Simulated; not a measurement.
# RbCaH3 (Pm-3m): G0W0 under other settings

Aim: change settings of a G0W0 run on RbCaH3 (Pm-3m) and see what moves.

Calculated with an electronic-structure code; G0W0 on PBE, plane waves, PAW.

## (1) The starting structure

Symmetry: Pm-3m, No. 221, cubic system. Conventional cell: a = 4.547 Å, b = 4.547 Å, c = 4.547 Å, α = 90.00°, β = 90.00°, γ = 90.00°. Nearest to Rb lie 12 H at 3.22 Å. Ca has 6 H at 2.27 Å nearest. Nearest to H lie 2 Ca at 2.27 Å and 8 H at 3.22 Å and 4 Rb at 3.22 Å. Farther neighbours are not listed.

As a file:

```cif
data_structure
_symmetry_space_group_name_H-M 'Pm-3m'
_symmetry_Int_Tables_number 221
_cell_length_a 4.5470
_cell_length_b 4.5470
_cell_length_c 4.5470
_cell_angle_alpha 90.000
_cell_angle_beta 90.000
_cell_angle_gamma 90.000
_cell_volume 94.01
loop_
_atom_site_label
_atom_site_type_symbol
_atom_site_symmetry_multiplicity
_atom_site_Wyckoff_symbol
_atom_site_fract_x
_atom_site_fract_y
_atom_site_fract_z
_atom_site_occupancy
Rb1 Rb 1 a 0.00000 0.00000 0.00000 1
Ca1 Ca 1 b 0.50000 0.50000 0.50000 1
H1 H 3 c 0.00000 0.50000 0.50000 1
```

The cell and positions come from the Crystallography Open Database and are kept as given unless a step says otherwise. The default PAW set here is soft_2. Its files were made with PBE.

## (2) The base run: 4×4×4 mesh, 213 empty bands, screening to 100 eV

G0W0 replaces the xc potential by the self-energy, built once from these orbitals. Only a window of levels is corrected, while the sums run over the empty bands that the input names.

Input file input.yaml:

```yaml
crystal:
  lattice:
    - [4.547, 0.0, 0.0]
    - [0.0, 4.547, 0.0]
    - [0.0, 0.0, 4.547]
  atoms:
    - { symbol: Rb, position: [0.0, 0.0, 0.0] }
    - { symbol: Ca, position: [0.5, 0.5, 0.5] }
    - { symbol: H, position: [0.0, 0.5, 0.5] }
    - { symbol: H, position: [0.5, 0.0, 0.5] }
    - { symbol: H, position: [0.5, 0.5, 0.0] }
kpoints:
  mp_grid: { grid: [4, 4, 4] }
hamiltonian:
  xc: pbe
scf:
  occupations: { method: fixed }
gw:
  n_empty_bands: 213
  ecut_chi: 100.0
  qp_bands: [v2, c2]
  qp_kpoints: band_edges
  screening: { model: contour_deformation }
```

Launch:

```console
dft run input.yaml --threads 3 --pin off --max-ram 64512MiB --backend cuda --events-out ev --progress --plain --runs-dir out --devices 1 --max-vram 24GiB  # rebuilt from the run's record
```

Numbers of over 12 decimals in the logs are rounded to 6 here.

The program printed:

```text
GPUs: using 1 of 1 available (devices: 1).
Engine: dft, x86_64-unknown-linux-gnu
Pseudopotentials: kind: paw
Pseudopotential: Rb, paw, valence charge 9, recommended cutoff 420 eV (normal), Rb.paw
Pseudopotential: Ca, paw, valence charge 10, recommended cutoff 420 eV (normal), Ca.paw
Pseudopotential: H, paw, valence charge 1, recommended cutoff 420 eV (normal), H.paw
Functional definition: PBE
  parameter kappa = 0.804
  parameter beta = 0.066725
  exchange = pbe_x(kappa = kappa, mu = beta*pi^2/3)
  correlation = pbe_c(beta = beta)
device memory: the entry about to start is reckoned to put 0.6 GiB on a device that reports 72.8 GiB free (of which the cap on the GPU budget leaves the run 24.0 GiB)
GPU FFT provider: cuFFT
GPU libraries: cuBLAS 13.8.2, cuFFT 12.4.0, cuSOLVER 12.3.4
Crystal: 5 atoms, lattice volume = 94.010 Å³
Basis set: ecut = 420 eV, 1839 PW (Γ)
Bands: 16, of which v1, the nominal top of the filled ones, is band 11 counted from 1 (10 counted from 0)
Symmetry: 48 space group operations
Space group: Pm-3m (ITA 221), of the structure as read, at distance tolerance 4.5e-5 Å
k-points: 10 of 64
Non-local potential: Rb, projectors of the file, l = 0: 3, l = 1: 2, l = 2: 2
Non-local potential: Ca, projectors of the file, l = 0: 3, l = 1: 2, l = 2: 2
Non-local potential: H, projectors of the file, l = 0: 2, l = 1: 1
PAW form: soft (Blöchl's): semilocal exchange-correlation on the pseudo side does not see the compensation charge
PAW one-centre angular grid: Rb, 110 points (default); XC on 64 Gauss nodes
PAW one-centre angular grid: Ca, 110 points (default); XC on 64 Gauss nodes
PAW one-centre angular grid: H, 110 points (default); XC on 64 Gauss nodes
Initial density: superposition of atomic densities (neutral atoms: chi_scale 0, normalization atom), corrected by the library's trained network
Initial wavefunctions: pseudopotential atomic-orbital guess
GPU buffer pool allocated for 32768 grid points (all kernels)
GPU transforms: local potential and band sums: pruned to the plane-wave sphere, on 32×32×32
Functional: x = pbe(κ = 0.804, μ = 0.219515), c = pbe(β = 0.066725)
SCF iter   1: F=—  HF=-5133.748724 eV  |F-HF|=—  |Δ(HF+E_count)|=         —  Δρ=9.19e-4  dr2=1.05e-3  ethr=1.77e-3  ⟨swp⟩=4.8  Hψ=767  notcnv=0  defer=21
preconditioner: auto → Resta (q_TF=auto, 2.142 Å⁻¹)  ε∞=2.6  [insulator: Δε(μ)=3.267 eV  Ē_g=10.604 eV  n_scr=18 (ndim 8)  ℏωp=13.3 eV  f_vac=0.000  ε∞_Penn≈2.6]
SCF iter   2: F=—  HF=-5133.749173 eV  |F-HF|=—  |Δ(HF+E_count)|=   4.49e-4  Δρ=4.78e-4  dr2=2.62e-4  ethr=4.78e-6  ⟨swp⟩=3.0  Hψ=420  notcnv=0  defer=25
SCF iter   3: F=—  HF=-5133.749235 eV  |F-HF|=—  |Δ(HF+E_count)|=   6.19e-5  Δρ=9.27e-5  dr2=7.53e-6  ethr=1.19e-6  ⟨swp⟩=3.4  Hψ=260  notcnv=0  defer=26
[...]
Internal energy: -5133.749242 eV  (E = F + TS)
E sigma→0 (E₀):  -5133.749242 eV
Fermi energy:    1.989825 eV
--- Per-component energies (eV) ---
  E_band       = -260.969017
  E_kinetic    = 510.498185
  E_local      = -1418.979812  (includes V_loc(G=0)·N_el)
  E_nonlocal   = 240.599923
  E_hartree    = 426.813067
  E_xc         = -295.332053
  E_vxc        = -343.548913  (∫ρ·V_xc dr)
  E_paw        = -3477.677767  (= ΣΔE_a)
  E_vpaw       = -103.161040  (= ΣTr[D̂ρ^β])
  E_aug_tail   = -0.003438  (compensation charges beyond the density's cutoff)
  E_ewald      = -1119.667348
  E_smearing   = -0.000000  (= −TS)
  E_closure    = -0.000000  (closes the sum)
  Σ components = -5133.749242   (vs F -5133.749242, Δ=0.00e0)
--- Band table (eV; the first three rows and the last of 10) ---
  k-point 0: bands = [... 7 lower, -7.3381, -0.6735, 1.6456, 1.6456, 8.1863, 8.1863, 8.1863, 9.5347, ... 1 higher]
  k-point 1: bands = [... 7 lower, -7.3321, -0.2051, 1.6529, 1.7527, 7.9183, 7.9183, 8.2032, 8.3208, ... 1 higher]
  k-point 2: bands = [... 7 lower, -7.3261, 0.5435, 1.3369, 1.8692, 7.7048, 7.7048, 7.9753, 8.2592, ... 1 higher]
  k-point 9: bands = [... 7 lower, -7.4556, 1.8078, 1.8078, 1.8078, 6.5215, 6.5215, 6.5215, 7.8656, ... 1 higher]
--- G₀W₀: contour deformation, 6 samples at zero and on the imaginary axis and 2 off it, 64 q-points, 213 empty bands' worth ---
  eigenvalues of the whole cell's RPA ε∞ on this k-mesh (on a slab, of 1 + 4πα/V) = 2.8780, 2.8780, 2.8780; static W/v taken at q = 0 is 0.347467
  bands read: the sum over 224 bands ends inside a degenerate multiplet in 1 slot, whose members it reads at an even weight; the widest, k=8: bands 224 to 225 (counted from 1) at 1/2 each
  gw.qp_kpoints: band_edges: 10 of 10 stored k-points solved, in 1 pass; an edge of the gap read off the rows below is read off those points alone
  `?` marks the rows in doubt; gw_qp.tsv's column doubts and the gw_qp event give each row's grounds
    ik  band        ε_KS         Σx   Σc(E_QP)       V_xc       Z   E_QP_lin       E_QP  E_QP is
     0    10      1.6456   -14.4736     2.2234   -10.8717  0.7554     0.2236     0.2670  root
     0    11      1.6456   -14.4736     2.2234   -10.8717  0.7554     0.2236     0.2670  root
     0    12      8.1863    -6.6449    -5.2676   -13.8425  0.7646    10.2254    10.1163  root ?
     0    13      8.1863    -6.6449    -5.2676   -13.8425  0.7646    10.2254    10.1163  root ?
     1    10      1.6529   -14.5259     2.2491   -10.8435  0.7581     0.1729     0.2196  root
     1    11      1.7527   -14.5780     2.1935   -11.0183  0.7563     0.3451     0.3865  root
     1    12      7.9183    -6.3700    -5.0737   -13.2742  0.7698     9.8427     9.7488  root
     1    13      7.9183    -6.3700    -5.0737   -13.2742  0.7698     9.8427     9.7488  root
     2    10      1.3369   -13.9928     2.3010   -10.1654  0.7602    -0.2472    -0.1895  root
     2    11      1.8692   -14.7181     2.1693   -11.1954  0.7569     0.4764     0.5158  root
[...]
9    10      1.8078   -14.4735     2.2866   -10.6545  0.7620     0.2234     0.2753  root
     9    11      1.8078   -14.4735     2.2866   -10.6545  0.7620     0.2234     0.2753  root
     9    12      6.5215    -5.4440    -4.0632   -10.7956  0.7987     7.8414     7.8100  root
     9    13      6.5215    -5.4440    -4.0632   -10.7956  0.7987     7.8414     7.8100  root
[key lines of the parts left out:]
SCF converged after 6 iterations
Free energy (F): -5133.749242 eV
```

It took 8.7 s on 1 × NVIDIA H100 80GB HBM3 (shared by 3 runs) with 3 threads of AMD EPYC 7R13 (Zen 3), shared host; peak memory 1.2 GiB; 9.8 s of CPU time.

This step gave:

```yaml
bands_summed: 224
rpa_eps_infinity_on_this_mesh_eigenvalues: 2.878, 2.878, 2.878
plane_waves_in_the_screening_matrix: 203
q_points_in_the_mesh: 64
g0w0_gap_on_the_mesh: 5.658 eV
k_of_the_valence_top: 0, 0, -0.5
k_of_the_conduction_bottom: 0, -0.5, -0.5
starting_gap_on_the_mesh: 3.281 eV
z_at_the_valence_top: 0.7569
z_at_the_conduction_bottom: 0.8189
least_direct_g0w0_gap_on_the_computed_points: 5.705 eV
```

The gap on the mesh goes from 3.28 eV to 5.66 eV, a correction of +2.38 eV, though a band edge has moved to another state.

## (3) Variant: plasmon pole at a typed frequency

input.yaml, the sections that differ from step 2:

```yaml
kpoints:
  mp_grid: { grid: [2, 2, 2] }
gw:
  n_empty_bands: 213
  ecut_chi: 100
  qp_bands: [v2, c2]
  qp_kpoints: band_edges
  screening: { model: godby_needs }
  plasmon_pole_fit_frequency: 10
# crystal, hamiltonian, scf: as in step 2
```

The program printed:

```text
GPUs: using 1 of 1 available (devices: 1).
[...]
concurrent solve slots: 2 of 3 are kept, ahead of what memory takes: no pass of the eigensolver takes more rounds on 2
[...]
GPU FFT provider: cuFFT
GPU libraries: cuBLAS 13.8.2, cuFFT 12.4.0, cuSOLVER 12.3.4
Crystal: 5 atoms, lattice volume = 94.010 Å³
Basis set: ecut = 420 eV, 1839 PW (Γ)
Bands: 16, of which v1, the nominal top of the filled ones, is band 11 counted from 1 (10 counted from 0)
Symmetry: 48 space group operations
[...]
k-points: 4 of 8
[...]
GPU buffer pool allocated for 32768 grid points (all kernels)
[...]
SCF iter   1: F=—  HF=-5133.664244 eV  |F-HF|=—  |Δ(HF+E_count)|=         —  Δρ=9.87e-4  dr2=4.72e-4  ethr=1.77e-3  ⟨swp⟩=4.5  Hψ=306  notcnv=0  defer=8
[...]
SCF iter   6: F=-5133.665350 eV  HF=-5133.665350 eV  |F-HF|=4.63e-10  |Δ(HF+E_count)|=   3.45e-8  Δρ=6.86e-7  dr2=3.63e-10  ethr=1.30e-10  ⟨swp⟩=6.5  Hψ=307  notcnv=0
SCF 1 converged in 6 iterations: F = -5133.665350 eV  dr2 = 3.63e-10
[...]
NSCF: frozen V_eff on 4 k-points
[...]
G₀W₀ screening: q 1/4
[... further progress lines ...]
SCF converged after 6 iterations
Free energy (F): -5133.665350 eV
[...]
Internal energy: -5133.665350 eV  (E = F + TS)
E sigma→0 (E₀):  -5133.665350 eV
Fermi energy:    1.992436 eV
[...]
--- Band table (eV) ---
  k-point 0: bands = [... 7 lower, -7.3190, -0.6741, 1.6450, 1.6450, 8.1413, 8.1413, 8.1413, 9.5272, ... 1 higher]
  k-point 1: bands = [... 7 lower, -7.3069, 0.5431, 1.3389, 1.8680, 7.6638, 7.6638, 7.9849, 8.2166, ... 1 higher]
  k-point 2: bands = [... 7 lower, -7.2905, 0.8965, 1.9924, 1.9924, 5.2604, 7.1003, 7.1003, 7.8280, ... 1 higher]
  k-point 3: bands = [... 7 lower, -7.4367, 1.8101, 1.8101, 1.8101, 6.4983, 6.4983, 6.4983, 7.8446, ... 1 higher]
--- G₀W₀: ω_p = 10.0000 eV, 8 q-points, 213 empty bands' worth ---
[...]
GN-PPA: 72226/380393 pairs with Re ω̃² < 0 across q-mesh
[...]
0    10      1.6450   -14.5112     2.3715   -10.8807  0.7535     0.3625     0.3860  root
     0    11      1.6450   -14.5112     2.3715   -10.8807  0.7535     0.3625     0.3860  root
     0    12      8.1413    -6.6552    -5.2546   -13.8947  0.7621    10.2102    10.1262  root
     0    13      8.1413    -6.6552    -5.2546   -13.8947  0.7621    10.2102    10.1262  root
     1    10      1.3389   -14.1213     2.5172   -10.1671  0.7557    -0.1290    -0.0981  root
     1    11      1.8680   -14.8048     2.3614   -11.2039  0.7547     0.6059     0.6286  root
     1    12      7.6638    -6.2420    -4.9500   -13.0037  0.7688     9.5366     9.4755  root
     1    13      7.6638    -6.2420    -4.9500   -13.0037  0.7688     9.5366     9.4755  root
[...]
3    10      1.8101   -14.6835     2.5816   -10.6556  0.7546     0.3328     0.3639  root
     3    11      1.8101   -14.6835     2.5816   -10.6556  0.7546     0.3328     0.3639  root
     3    12      6.4983    -5.4252    -4.1445   -10.8530  0.7874     7.8065     7.7816  root
     3    13      6.4983    -5.4252    -4.1445   -10.8530  0.7874     7.8065     7.7816  root
```

Elapsed: 5.4 s, on 1 × NVIDIA H100 80GB HBM3 (shared by 3 runs) with 3 threads; peak memory 1.1 GiB; 3.7 s of CPU time.

The G0W0 gap on the mesh is 5.516 eV.

Against the base:

```csv
setting,base,variant
mesh,4×4×4,2×2×2
frequency model,contour deformation,plasmon pole
plasmon pole fit frequency,-,10
```

```csv
quantity,variant,base
starting gap on the mesh,3.268,3.281
G0W0 gap on the mesh,5.516,5.658
least direct G0W0 gap on the computed points,5.585,5.705
Z at the valence top,0.755,0.757
Z at the conduction bottom,0.804,0.819
```

## (4) What came out

| Quantity | Value |
| --- | --- |
| base | 5.66 eV, 8.7 s |
| plasmon pole at a typed frequency | 5.52 eV, 5.4 s |

What this shows: Plasmon pole at a typed frequency: the gap moves by −0.14 eV. The variant differs from the base in mesh, frequency model and plasmon pole fit frequency together, so the change can't be laid to one of them. All runs here use a coarse mesh and modest cutoffs; they test settings and are not final values. This is the ideal cubic cell; many perovskites, halides above all, are cubic only on average, and local tilts or off-centring can widen the gap. The many-body steps are scalar-relativistic: spin-orbit coupling is not in them.

[Paths, hosts, dates, memory and timing lines, banners, echoed tables and standing remarks are left out of the program output.]

[Logs are printed without paths, hosts, clocks, repeated set-up lines and the standing remarks that a program may print on its own settings, such as how far it seeks lower states.]

[Runs of the session that timed out or met a known fault of the program may be left out.]

[Cells called generated may have been cut or substituted from an entry of the Crystallography Open Database or the Materials Project.]

[Hosts, paths, dates, database ids (printed as entryN), source tags and the programs' standing remarks are cut or masked in the printed files.]
